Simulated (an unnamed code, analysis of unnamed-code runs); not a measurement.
**V_K centre in CaF2: hyperfine coupling, PBE0**

Aim: the hyperfine coupling of the V_K centre in CaF2, to be set beside the measurement. Set-up: PBE0, 24-site cell, PBE lattice, 420 eV, k: the zone centre alone, relaxed with the hybrid. The model is a cell of 24 host atoms. The isotropic coupling follows from the spin density at the nucleus, the nuclear g-factor and the total spin. Exact exchange opens the gap, stiffens bonds and lessens the self-interaction error, at many times the cost.

What was measured. 19F of the F2- molecule, contact part, printed as 267 G: 748.3 MHz, by EPR (spin resonance) (quoted in “Geometry and charge distribution of H centres in the fluorite structure”, 1981, S Parker, K S Song, C R A Catlow and A M Stoneham, quoting earlier work (1974)).

Calculated with the unnamed code; plane-wave PAW DFT, PBE0; relaxation of all atoms of a defect supercell.

In doubt: the hybrid run may have settled on a false gap or state (step 2), so the values of those runs are not to be relied on.

## (1) The structure

The cell holds 24 atoms: 8 Ca and 16 F. Cell: a = 7.793 Å, b = 7.793 Å, c = 7.793 Å, α = 60.0°, β = 60.0°, γ = 60.0°. It derives from CaF2 (space group Fm-3m). Nearest the centre at fractional (0.250, 0.250, 0.500): F5 at 0.99 Å, F3 at 0.99 Å, Ca16 at 1.95 Å, Ca10 at 1.95 Å, F8 at 3.08 Å, F15 at 3.08 Å, F11 at 3.08 Å, F18 at 3.08 Å. The cell carries charge +1.

The host's primitive cell comes from a first run (plane-wave PAW DFT, PBE; relaxation of the host's cell and atoms): vectors of 3.896, 3.896 and 3.896 Å. That is 13.94 Å³ an atom, 2.7 % over the diffraction cell's volume. The supercell is built on it.

## (2) Relaxation, charge +1

Every later number rests on the structure around the defect, so the atoms are relaxed at the host's lattice first.

Input file relax/input.yaml:

```yaml
relax:
  f_tol: 0.02
  max_steps: 80
  escape_saddle: false
crystal:
  lattice:
    - [0.0, 5.51043522, 5.51043522]
    - [5.51043522, 0.0, 5.51043522]
    - [5.51043522, 5.51043522, 0.0]
  atoms:
    - { symbol: Ca, position: [0.0, 0.0, 0.0] }
    - { symbol: F, position: [0.125, 0.125, 0.125] }
    - { symbol: F, position: [0.339567227, 0.339567227, 0.410432773] }
    - { symbol: Ca, position: [0.0, 0.0, 0.5] }
    - { symbol: F, position: [0.160432773, 0.160432773, 0.589567227] }
    - { symbol: F, position: [0.375, 0.375, 0.875] }
    - { symbol: Ca, position: [0.0, 0.5, 0.0] }
    - { symbol: F, position: [0.125, 0.625, 0.125] }
    - { symbol: F, position: [0.375, 0.875, 0.375] }
    - { symbol: Ca, position: [0.0, 0.5, 0.5] }
    - { symbol: F, position: [0.125, 0.625, 0.625] }
    - { symbol: F, position: [0.375, 0.875, 0.875] }
    - { symbol: Ca, position: [0.5, 0.0, 0.0] }
    - { symbol: F, position: [0.625, 0.125, 0.125] }
    - { symbol: F, position: [0.875, 0.375, 0.375] }
    - { symbol: Ca, position: [0.5, 0.0, 0.5] }
    - { symbol: F, position: [0.625, 0.125, 0.625] }
    - { symbol: F, position: [0.875, 0.375, 0.875] }
    - { symbol: Ca, position: [0.5, 0.5, 0.0] }
    - { symbol: F, position: [0.625, 0.625, 0.125] }
    - { symbol: F, position: [0.875, 0.875, 0.375] }
    - { symbol: Ca, position: [0.5, 0.5, 0.5] }
    - { symbol: F, position: [0.625, 0.625, 0.625] }
    - { symbol: F, position: [0.875, 0.875, 0.875] }
total_charge: 1
basis:
  ecutwfc: 420
  xc_grid: 2
hamiltonian:
  xc: pbe0
kpoints:
  mp_grid: { grid: [1, 1, 1] }
magnetization:
  spin_polarized: true
  initial_magnetization: 1
  spin_locking: { lock_magnetization: hard }
scf:
  occupations: { method: fermi_dirac, width: 0.01 }
  max_iter: 120
output:
  forces: true
checkpoint:
  write: "../relax.run"
  compress: false
  write_wavefunctions: true
  write_every: 100000
```

On the command line:

```console
dft run input.yaml --threads 2 --pin off --max-ram 3768MiB --backend cpu --events-out ev --progress --plain --runs-dir out
```

Numbers of over 12 decimals in the logs are rounded to 6 here.

What it wrote:

```text
[... repeated set-up lines and file paths are left out, and long positions are rounded to six places ...]
Engine: dft, x86_64-unknown-linux-gnu
Pseudopotentials: kind: paw
Pseudopotential: Ca, paw, valence charge 10, recommended cutoff 420 eV (normal), Ca.paw
Pseudopotential: F, paw, valence charge 7, recommended cutoff 420 eV (normal), F.paw
Functional definition: PBE0
  parameter a = 0.25
  parameter kappa = 0.804
  parameter beta = 0.066725
  exchange = (1 - a)*pbe_x(kappa = kappa, mu = beta*pi^2/3) + a*exact_x
  correlation = pbe_c(beta = beta)
Crystal: 24 atoms, lattice volume = 334.648 Å³
Basis set: ecut = 420 eV, 6567 PW (Γ), exchange–correlation on 108×108×108 points (8 copies of the dense FFT grid, shifted against one another)
Bands: 120, of which v1, the nominal top of the filled ones, is band 96 counted from 1 (95 counted from 0)
Symmetry: 8 space group operations
Space group: Immm (ITA 71), of the structure as read, at distance tolerance 6.9e-5 Å
Magnetic group: BNS 71.533 (UNI 631), of the structure as read, at distance tolerance 6.9e-5 Å
k-points: 1
Non-local potential: Ca, projectors of the file, l = 0: 3, l = 1: 2, l = 2: 2
Non-local potential: F, projectors of the file, l = 0: 2, l = 1: 2, l = 2: 1
PAW form: soft (Blöchl's): semilocal exchange-correlation on the pseudo side does not see the compensation charge
PAW frozen core: Ca, regenerated for the run's functional, and the local potential with it (the file was generated under x = pbe(κ = 0.804, μ = 0.219515), c = pbe(β = 0.066725))
PAW frozen core: F, regenerated for the run's functional, and the local potential with it (the file was generated under x = pbe(κ = 0.804, μ = 0.219515), c = pbe(β = 0.066725))
PAW one-centre angular grid: Ca, 110 points (default); XC on 64 Gauss nodes
PAW one-centre angular grid: F, 110 points (default); XC on 64 Gauss nodes
Initial density: superposition of atomic densities (chi_scale 0.1, normalization cell, long waves kept (reshape's long-wave potential 0.05 eV rms))
Starting moments: Σ|m| = 1 μB on 24 of 24 sites
Initial wavefunctions: pseudopotential atomic-orbital guess
Functional: x = pbe(κ = 0.804, μ = 0.219515), c = pbe(β = 0.066725), warm-up for x = 0.75 pbe(κ = 0.804, μ = 0.219515) + 0.25 exact, c = pbe(β = 0.066725)
iter 1 solved again at ethr=3.98e-2 eV; its pass at ethr=1.00e-1 eV (dr2=7.60e1 eV) is discarded
SCF iter   1: F=—  HF=-27544.757012 eV  |F-HF|=—  |Δ(HF+E_count)|=         —  Δρ=8.06e-2 (↑7.04e-2 ↓8.06e-2)  dr2=7.66e1  dr2_m=7.41e-1  M=1.000 μB ∫|m|=1.072 μB  β_m=0.30  ethr=3.98e-2  ⟨swp⟩=4.0  Hψ=1369  notcnv=0
preconditioner: auto → none  [insulator: Δε(μ)=0.763 eV  Ē_g=15.691 eV  σ=0.010 eV  W_gap=1.00  n_scr=64 (ndim 8)  ℏωp=26.9 eV  f_vac=0.000  D(μ)=0.00/eV (n_scr^D=0)]
SCF iter   2: F=—  HF=-27522.955594 eV  |F-HF|=—  |Δ(HF+E_count)|=    2.18e1  Δρ=3.16e-2 (↑2.36e-2 ↓3.16e-2)  dr2=1.07e1  dr2_m=1.73e-1  M=1.000 μB ∫|m|=1.055 μB  β_m=0.31  ethr=3.98e-2  ⟨swp⟩=7.5  Hψ=664  notcnv=0
SCF iter   3: F=—  HF=-27521.556610 eV  |F-HF|=—  |Δ(HF+E_count)|=    1.40e0  Δρ=3.54e-2 (↑1.25e-2 ↓3.54e-2)  dr2=6.86e0  dr2_m=7.08e-1  M=1.000 μB ∫|m|=1.113 μB  β_m=0.30  ethr=5.59e-3  ⟨swp⟩=9.5  Hψ=668  notcnv=0
SCF iter   4: F=—  HF=-27520.322171 eV  |F-HF|=—  |Δ(HF+E_count)|=    1.23e0  Δρ=1.87e-2 (↑8.65e-3 ↓1.87e-2)  dr2=2.36e0  dr2_m=1.38e-1  M=1.000 μB ∫|m|=1.089 μB  β_m=0.31  ethr=3.59e-3  ⟨swp⟩=7.0  Hψ=559  notcnv=0  defer=2
SCF iter   5: F=—  HF=-27520.292821 eV  |F-HF|=—  |Δ(HF+E_count)|=   2.94e-2  Δρ=1.81e-2 (↑4.75e-3 ↓1.81e-2)  dr2=1.04e0  dr2_m=2.75e-1  M=1.000 μB ∫|m|=1.091 μB  β_m=0.30  ethr=1.24e-3  ⟨swp⟩=6.5  Hψ=555  notcnv=0
SCF iter   6: F=—  HF=-27520.285518 eV  |F-HF|=—  |Δ(HF+E_count)|=   7.30e-3  Δρ=1.51e-2 (↑2.73e-3 ↓1.51e-2)  dr2=7.10e-1  dr2_m=1.95e-1  M=1.000 μB ∫|m|=1.089 μB  β_m=0.49  ethr=5.47e-4  ⟨swp⟩=6.0  Hψ=497  notcnv=0
SCF iter   7: F=—  HF=-27520.330764 eV  |F-HF|=—  |Δ(HF+E_count)|=   4.52e-2  Δρ=1.52e-2 (↑1.47e-3 ↓1.52e-2)  dr2=8.98e-1  dr2_m=1.69e-1  M=1.000 μB ∫|m|=1.105 μB  β_m=0.37  ethr=3.72e-4  ⟨swp⟩=6.0  Hψ=522  notcnv=0
SCF iter   8: F=—  HF=-27520.307772 eV  |F-HF|=—  |Δ(HF+E_count)|=   2.30e-2  Δρ=8.82e-3 (↑1.11e-3 ↓8.82e-3)  dr2=2.98e-1  dr2_m=5.61e-2  M=1.000 μB ∫|m|=1.098 μB  β_m=0.37  ethr=3.72e-4  ⟨swp⟩=2.5  Hψ=481  notcnv=0
SCF iter   9: F=—  HF=-27520.300813 eV  |F-HF|=—  |Δ(HF+E_count)|=   6.96e-3  Δρ=5.28e-3 (↑5.48e-4 ↓5.28e-3)  dr2=1.05e-1  dr2_m=2.05e-2  M=1.000 μB ∫|m|=1.097 μB  β_m=0.37  ethr=1.56e-4  ⟨swp⟩=2.5  Hψ=481  notcnv=0
iter 10 solved again at ethr=1.32e-6 eV; its pass at ethr=5.51e-5 eV (dr2=2.51e-3 eV) is discarded
SCF iter  10: F=—  HF=-27520.297721 eV  |F-HF|=—  |Δ(HF+E_count)|=   3.09e-3  Δρ=1.02e-3 (↑2.12e-4 ↓1.02e-3)  dr2=2.79e-3  dr2_m=8.00e-4  M=1.000 μB ∫|m|=1.097 μB  β_m=0.38  ethr=1.32e-6  ⟨swp⟩=7.0  Hψ=1152  notcnv=0
SCF iter  11: F=—  HF=-27520.297525 eV  |F-HF|=—  |Δ(HF+E_count)|=   1.96e-4  Δρ=4.16e-4 (↑1.26e-4 ↓4.16e-4)  dr2=5.20e-4  dr2_m=1.32e-4  M=1.000 μB ∫|m|=1.097 μB  β_m=0.49  ethr=1.32e-6  ⟨swp⟩=4.0  Hψ=486  notcnv=0
SCF iter  12: F=—  HF=-27520.297590 eV  |F-HF|=—  |Δ(HF+E_count)|=   6.49e-5  Δρ=6.87e-4 (↑7.66e-5 ↓6.87e-4)  dr2=1.45e-3  dr2_m=3.72e-4  M=1.000 μB ∫|m|=1.098 μB  β_m=0.38  ethr=2.72e-7  ⟨swp⟩=3.0  Hψ=499  notcnv=0  recentre
SCF iter  13: F=—  HF=-27520.297522 eV  |F-HF|=—  |Δ(HF+E_count)|=   6.70e-5  Δρ=1.13e-4 (↑5.55e-5 ↓1.13e-4)  dr2=2.54e-5  dr2_m=1.38e-5  M=1.000 μB ∫|m|=1.098 μB  β_m=0.40  ethr=2.72e-7  ⟨swp⟩=3.0  Hψ=447  notcnv=0
SCF iter  14: F=—  HF=-27520.297530 eV  |F-HF|=—  |Δ(HF+E_count)|=   7.28e-6  Δρ=1.20e-4 (↑1.77e-5 ↓1.20e-4)  dr2=5.53e-5  dr2_m=1.07e-5  M=1.000 μB ∫|m|=1.098 μB  β_m=0.40  ethr=1.33e-8  ⟨swp⟩=4.5  Hψ=577  notcnv=0
SCF iter  15: F=—  HF=-27520.297528 eV  |F-HF|=—  |Δ(HF+E_count)|=   1.81e-6  Δρ=2.45e-5 (↑7.28e-6 ↓2.45e-5)  dr2=1.36e-6  dr2_m=5.68e-7  M=1.000 μB ∫|m|=1.098 μB  β_m=0.55  ethr=1.33e-8  ⟨swp⟩=2.0  Hψ=442  notcnv=0
SCF iter  16: F=—  HF=-27520.297529 eV  |F-HF|=—  |Δ(HF+E_count)|=   5.59e-7  Δρ=2.84e-5 (↑9.91e-6 ↓2.84e-5)  dr2=4.48e-6  dr2_m=3.59e-7  M=1.000 μB ∫|m|=1.098 μB  β_m=0.55  ethr=7.11e-10  ⟨swp⟩=4.5  Hψ=582  notcnv=0
SCF iter  17: F=—  HF=-27520.297528 eV  |F-HF|=—  |Δ(HF+E_count)|=   4.33e-7  Δρ=9.36e-6 (↑2.71e-6 ↓9.36e-6)  dr2=2.54e-7  dr2_m=8.32e-8  M=1.000 μB ∫|m|=1.098 μB  β_m=0.58  ethr=7.11e-10  ⟨swp⟩=3.0  Hψ=472  notcnv=0
SCF iter  18: F=—  HF=-27520.297528 eV  |F-HF|=—  |Δ(HF+E_count)|=   1.29e-8  Δρ=6.58e-6 (↑1.01e-6 ↓6.58e-6)  dr2=1.30e-7  dr2_m=3.75e-8  M=1.000 μB ∫|m|=1.098 μB  β_m=0.77  ethr=1.33e-10  ⟨swp⟩=3.5  Hψ=460  notcnv=0
[...]
relax step   3: F+E_penalty+E_count = -27528.47378830 eV  Δ(F+E_penalty+E_count) = -1.412e-1 eV  max|allowed force component| = 2.132e-1 eV/Å  Δτ_max = 0.0580 Å  (10 SCF iters, dr2 threshold 1.16e-5 eV, accepted)
relax step   4: F+E_penalty+E_count = -27528.48991902 eV  Δ(F+E_penalty+E_count) = -1.613e-2 eV  max|allowed force component| = 1.119e-1 eV/Å  Δτ_max = 0.0181 Å  (9 SCF iters, dr2 threshold 2.84e-6 eV, accepted)
relax step   5: F+E_penalty+E_count = -27528.49428405 eV  Δ(F+E_penalty+E_count) = -4.365e-3 eV  max|allowed force component| = 1.778e-2 eV/Å  Δτ_max = 0.0149 Å  (9 SCF iters, dr2 threshold 3.07e-6 eV, accepted)
iter 1 solved again at ethr=2.40e-12 eV; its pass at ethr=1.00e-1 eV (dr2=4.58e-9 eV) is discarded
SCF iter   1: F=—  HF=-27528.494284 eV  |F-HF|=—  |Δ(HF+E_count)|=         —  Δρ=1.30e-6 (↑1.29e-6 ↓1.30e-6)  dr2=8.15e-9  dr2_m=8.18e-10  M=1.000 μB ∫|m|=1.115 μB  β_m=0.30  ethr=3.94e-12 (applied; sched 2.40e-12)  ⟨swp⟩=11.5  Hψ=1195  notcnv=0
SCF iter   2: F=-27528.494284 eV  HF=-27528.494284 eV  |F-HF|=7.57e-10  |Δ(HF+E_count)|=   1.06e-9  Δρ=8.41e-7 (↑8.18e-7 ↓8.41e-7)  dr2=3.01e-9  dr2_m=4.29e-10  M=1.000 μB ∫|m|=1.115 μB  ethr=2.40e-12  ⟨swp⟩=4.0  Hψ=446  notcnv=0  defer=2
SCF 14 converged in 2 iterations: F = -27528.494284 eV  dr2 = 3.01e-9
  Residual-converged pass: ⟨swp⟩=2.0  Hψ=301  notcnv=0  max |occ|·‖R‖ = 6.7e-6 eV (tolerance 6.7e-6 eV)  dr2=2.90e-9  dr2_m=4.29e-10  dr2_onsite=2.35e-10  max |Δocc| = 0.0e0
hybrid outer 1: dexx = +4.657e-10 eV, tail = 7.35e-9 eV
SCF iter   1: F=—  HF=-27528.494284 eV  |F-HF|=—  |Δ(HF+E_count)|=         —  Δρ=8.29e-7 (↑8.00e-7 ↓8.29e-7)  dr2=2.76e-9  dr2_m=4.37e-10  M=1.000 μB ∫|m|=1.115 μB  β_m=0.30  ethr=1.92e-11  ⟨swp⟩=12.0  Hψ=711  notcnv=0
SCF iter   2: F=-27528.494284 eV  HF=-27528.494284 eV  |F-HF|=9.09e-11  |Δ(HF+E_count)|=  1.71e-10  Δρ=5.48e-7 (↑5.24e-7 ↓5.48e-7)  dr2=9.79e-10  dr2_m=2.30e-10  M=1.000 μB ∫|m|=1.115 μB  ethr=1.84e-12 (applied; sched 1.45e-12)  ⟨swp⟩=4.5  Hψ=443  notcnv=0  defer=1
SCF 15 converged in 2 iterations: F = -27528.494284 eV  dr2 = 9.79e-10
  Residual-converged pass: ⟨swp⟩=2.0  Hψ=431  notcnv=0  max |occ|·‖R‖ = 2.8e-7 eV (tolerance 8.9e-7 eV)  dr2=9.56e-10  dr2_m=2.30e-10  dr2_onsite=9.68e-11  max |Δocc| = 0.0e0
hybrid outer 2: dexx = +2.542e-11 eV, tail = 2.61e-9 eV, Δε = 5.14e-6 eV (about 1.37e-5 eV left of the loop's levels), ΔF = 3.38e-5 eV/Å (tail 1.00e-3)
this state was not tested for a lower state beside it, because the functional holds exact exchange (a hybrid, or Hartree-Fock), whose exchange loop this test does not read (fock_operator); [...]
relax step   6: F+E_penalty+E_count = -27528.49428405 eV  Δ(F+E_penalty+E_count) = -4.511e-9 eV  max|allowed force component| = 1.797e-2 eV/Å  Δτ_max = 0.0000 Å  (4 SCF iters, accepted)
hybrid SCF converged: 2 outer / 4 inner (+0 warm-up), last move |dexx| = 2.54e-11 eV, tail = 2.61e-9 eV
Magnetization: 1.0000 μB (96.0000 up, 95.0000 down)
Absolute magnetization: 1.1185 μB (∫|ρ↑−ρ↓|, with the PAW one-centre terms)
Spin contamination: 0.0062 ħ² per cell (⟨S²⟩ above its minimum at these occupations)
Per-site moments (μB) at R_I (Å): [(6.727952974453906e-5, 0.953947), (-4.950706889701864e-5, 0.963175), (0.474004, 0.805083), [... 21 left out ...]
Free energy (F): -27528.494284 eV
Harris-Foulkes:  -27528.494284 eV  (|F-HF|=9.09e-11)
Internal energy: -27528.494284 eV  (E = F + TS)
E sigma→0 (E₀):  -27528.494284 eV
Fermi energy:    2.738527 (↑ 6.093691, ↓ 2.733989) eV
--- Per-component energies (eV) ---
  E_band       = -2060.421632
  E_kinetic    = 5558.613988
  E_local      = -14587.288876  (includes V_loc(G=0)·N_el)
  E_nonlocal   = 1656.506198
  E_hartree    = 5213.485819
  E_xc         = -1835.478578
  E_vxc        = -2322.822028  (∫ρ·V_xc dr)
  E_exx        = -736.081947  (= α·E_x^exact, valence–valence)
  E_paw        = -9897.338999  (= ΣΔE_a)
  E_vpaw       = -1320.271220  (= ΣTr[D̂ρ^β])
  E_aug_tail   = 0.032642  (compensation charges beyond the density's cutoff)
  E_ewald      = -12899.324170
  E_core_change = -1.620359  (= ΣΔE_core)
  E_smearing   = -0.000000  (= −TS)
  E_closure    = -0.000000  (closes the sum)
  E_deformation_potential = 14.677890  (in the stress; not in F)
  Σ components = -27528.494284   (vs F -27528.494284, Δ=-3.64e-12)
--- Forces (eV/Å), atoms counted from 1 ---
  atom   1  Ca    -0.00584281    -0.00584281     0.00624215
  atom   2  F     -0.00000000    -0.00000000     0.00879730
  atom   3  F      0.00000000     0.00000000     0.00006276
  atom   4  Ca     0.00584281     0.00584281     0.00624215
  atom   5  F      0.00000000     0.00000000    -0.00006276
  atom   6  F     -0.00000000    -0.00000000    -0.00879730
  atom   7  Ca    -0.00158786     0.00158786    -0.00000000
  atom   8  F     -0.01093731     0.00605966     0.00068257
  atom   9  F      0.00605966    -0.01093731    -0.00068257
  atom  10  Ca     0.00029761    -0.00029761    -0.00000000
  atom  11  F     -0.00605966     0.01093731     0.00068257
  atom  12  F      0.01093731    -0.00605966    -0.00068257
  atom  13  Ca     0.00158786    -0.00158786     0.00000000
  atom  14  F      0.00605966    -0.01093731     0.00068257
  atom  15  F     -0.01093731     0.00605966    -0.00068257
  atom  16  Ca    -0.00029761     0.00029761     0.00000000
  atom  17  F      0.01093731    -0.00605966     0.00068257
  atom  18  F     -0.00605966     0.01093731    -0.00068257
  atom  19  Ca     0.00584281     0.00584281    -0.00624215
  atom  20  F     -0.00000000    -0.00000000    -0.01445465
  atom  21  F     -0.00000000     0.00000000    -0.01797069
  atom  22  Ca    -0.00584281    -0.00584281    -0.00624215
  atom  23  F     -0.00000000     0.00000000     0.01797069
  atom  24  F     -0.00000000    -0.00000000     0.01445465
  max |Σ_I F_I| component: 1.73e-18 eV/Å
--- Band table (eV) ---
  k-point 0 ↑: bands = ["-37.0796", "-37.0660", "-37.0343", "-37.0274", [... 101 left out ...] "13.8029", "13.8515", "13.8718", "13.8741"]
  k-point 0 ↓: bands = ["-37.0798", "-37.0662", "-37.0342", "-37.0273", [... 101 left out ...] "13.8228", "13.8531", "13.8736", "13.8836"]
  guard bands above this table: 11 of the run's 120 bands. The solve was not asked for them (output.publish_guard_bands: true or output.eigenvalues: true publishes all)
--- Relaxed structure (6 steps of the walk, 6 accepted, 0 SCFs on fresh bases) ---
  F+E_penalty+E_count = -27528.49428405 eV   max|allowed force component| = 1.797e-2 eV/Å
  atoms:
    - { symbol: Ca, position: [0.000510, 0.000510, 0.008208] }
    - { symbol: F, position: [0.126126, 0.126126, 0.123874] }
    - { symbol: F, position: [0.338546, 0.338546, 0.411454] }
    - { symbol: Ca, position: [0.000510, 0.000510, 0.490772] }
    - { symbol: F, position: [0.161454, 0.161454, 0.588546] }
    - { symbol: F, position: [0.373874, 0.373874, 0.876126] }
    - { symbol: Ca, position: [0.000593, 0.499407, 5.551115123125783e-17] }
    - { symbol: F, position: [0.125786, 0.625105, 0.130200] }
    - { symbol: F, position: [0.374214, 0.874895, 0.381091] }
    - { symbol: Ca, position: [-0.023241, 0.523241, 0.500000] }
    - { symbol: F, position: [0.125786, 0.625105, 0.618909] }
    - { symbol: F, position: [0.374214, 0.874895, 0.869800] }
    - { symbol: Ca, position: [0.499407, 0.000593, 5.551115123125783e-17] }
    - { symbol: F, position: [0.625105, 0.125786, 0.130200] }
    - { symbol: F, position: [0.874895, 0.374214, 0.381091] }
    - { symbol: Ca, position: [0.523241, -0.023241, 0.500000] }
    - { symbol: F, position: [0.625105, 0.125786, 0.618909] }
    - { symbol: F, position: [0.874895, 0.374214, 0.869800] }
    - { symbol: Ca, position: [0.499490, 0.499490, -0.008208] }
    - { symbol: F, position: [0.611486, 0.611486, 0.138514] }
    - { symbol: F, position: [0.878348, 0.878348, 0.371652] }
    - { symbol: Ca, position: [0.499490, 0.499490, 0.509228] }
    - { symbol: F, position: [0.621652, 0.621652, 0.628348] }
    - { symbol: F, position: [0.888514, 0.888514, 0.861486] }
```

Run time: 1.9 min. Hardware: 2 threads of Intel Xeon Platinum 8488C (Sapphire Rapids), shared host; peak memory 0.86 GiB; 3.8 min of CPU time.

(Part 1 of 2 ends here.)

[Logs are printed without paths, hosts, clocks, repeated set-up lines and the standing remarks that a program may print on its own settings, such as how far it seeks lower states.]

[Hosts, paths, dates, database ids (printed as entryN), source tags and the programs' standing remarks are cut or masked in the printed files.]

[For some hosts the program warned that the k-mesh of the response run may be too coarse for force constants and the static dielectric constant; such warnings are not shown here.]
